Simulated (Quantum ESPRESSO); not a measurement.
Consider K4Br2O (I4/mmm).

```xyz
7
Lattice="-2.5725 2.5725 8.2635 2.5725 -2.5725 8.2635 2.5725 2.5725 -8.2635" Properties=species:S:1:pos:R:3 pbc="T T T"
Br    0.0000    0.0000   10.6781
Br    0.0000    0.0000    5.8489
K     0.0000    0.0000   13.9604
K     0.0000    0.0000    2.5666
K     2.5725    0.0000    0.0000
K     0.0000    2.5725    0.0000
O     0.0000    0.0000    0.0000
```

Absorber: atom 5, with 2 O at 2.57 Å (linear, site symmetry mmm). Method: Quantum ESPRESSO XSpectra, LDA, full core hole (charged cell), 14-atom cell with 7.3 Å between holes, 4×3×4 k points, dipole transitions, Lorentzian half width 0.37 eV up to 4 eV, rising linearly to 2.5 eV at 25 eV (counted from xe0, 0.6 eV below the zero used here).

**Question.** Predict the near-edge structure at the K K edge.

Main maxima up to 30 eV above the zero (height): 3.6 eV (1.77), 8.7 eV (0.88) and 13.5 eV (1.42). A K edge sees empty p states on the absorber. The total-energy difference plus the lowest empty eigenvalue puts the zero at 3611.66 eV. One term is added: -19.73 eV, since the hole is spin-paired here and a spin-polarised one costs that much less in the free atom (computed apart). The photon energy is then 3591.93 eV. The tabulated edge of the element is 3608.4 eV. The functional and the charged cell's background leave an error in such absolute values: in the free atom LDA prices this hole 11.1 eV below PBE (computed apart), and PBE is itself good to a few eV.

The K K spectrum (energy from the lowest empty level; intensity scaled to a mean of 1 over the first 20 eV; the points at xe0, where the cut of filled states can leave a spike, are interpolated; polarised curves are means over the symmetry-equivalent atoms):

```csv
E (eV),isotropic,ε ⊥ c,ε ∥ c
-2.00,0.03,0.03,0.04
-1.25,0.04,0.04,0.05
-0.50,0.06,0.05,0.08
0.25,0.10,0.08,0.13
1.00,0.19,0.15,0.28
1.75,0.48,0.36,0.71
2.50,0.99,0.71,1.53
3.25,1.49,1.30,1.88
4.00,1.55,1.38,1.88
4.75,1.21,1.19,1.25
5.50,0.93,1.01,0.77
6.25,0.77,0.82,0.67
7.00,0.77,0.74,0.83
7.75,0.83,0.76,0.97
8.50,0.87,0.78,1.07
9.25,0.85,0.73,1.07
10.00,0.84,0.78,0.97
10.75,0.95,0.96,0.94
11.50,1.14,1.22,0.98
12.25,1.31,1.45,1.01
13.00,1.39,1.56,1.05
13.75,1.41,1.56,1.13
14.50,1.36,1.45,1.19
15.25,1.28,1.32,1.18
16.00,1.18,1.21,1.10
16.75,1.08,1.11,1.03
17.50,1.02,1.03,0.99
18.25,0.97,0.98,0.97
19.00,0.96,0.95,0.97
19.75,0.96,0.95,0.98
20.50,0.97,0.95,1.00
21.25,0.98,0.96,1.01
22.00,0.98,0.96,1.02
22.75,0.98,0.96,1.02
23.50,0.97,0.95,1.02
24.25,0.97,0.94,1.02
25.00,0.96,0.93,1.01
25.75,0.95,0.93,1.00
26.50,0.95,0.94,0.99
27.25,0.96,0.95,0.99
28.00,0.97,0.96,1.00
28.75,0.97,0.96,1.01
29.50,0.97,0.95,1.01
30.25,0.95,0.92,1.00
31.00,0.92,0.90,0.98
31.75,0.90,0.87,0.95
```

The crystal has 2 inequivalent K sites and not all are shown here, while a measurement adds them all. The structure is a published determination, not relaxed.

Wall times of the underlying runs (LDA, K4Br2O, cutoff 49 Ry), on shared hosts:

| program | run | atoms | k-mesh | core hole | hardware | wall time |
| --- | --- | --- | --- | --- | --- | --- |
| Quantum ESPRESSO's pw.x | SCF | 7 | 7×7×7 | – | 4 MPI ranks of Intel Xeon 6975P-C (Granite Rapids) | 2.9 min |
| Quantum ESPRESSO's pw.x | SCF | 14 | 3×3×3 | FCH | 4 MPI ranks of Intel Xeon 6975P-C (Granite Rapids) | 75 s |
| Quantum ESPRESSO's xspectra.x | a stored spectrum broadened anew | 14 | 4×3×4 | FCH | 1 thread of Intel Xeon 6975P-C (Granite Rapids) | 4.4 s |

Each time is that of one step. Some steps read the files of earlier runs, which need not all be listed here.

[Banner, clock and machine lines of the logs are left out without a mark of their own.]

[Logs are printed without paths, hosts, clocks, repeated set-up lines and the standing remarks that a program may print on its own settings, such as how far it seeks lower states.]

[Hosts, paths, dates, database ids (printed as entryN), source tags and the programs' standing remarks are cut or masked in the printed files.]

[Lists of maxima count a maximum above −3 eV only where it reaches 4 % of the highest in the window and stands out from its surroundings by 2 % of it (1.5 % where it reaches 55 %); shoulders and weaker maxima are passed over, and of the rest the first, up to two pre-edge ones and the few strongest are named.]

[This study's Quantum ESPRESSO runs used version 7.5.]
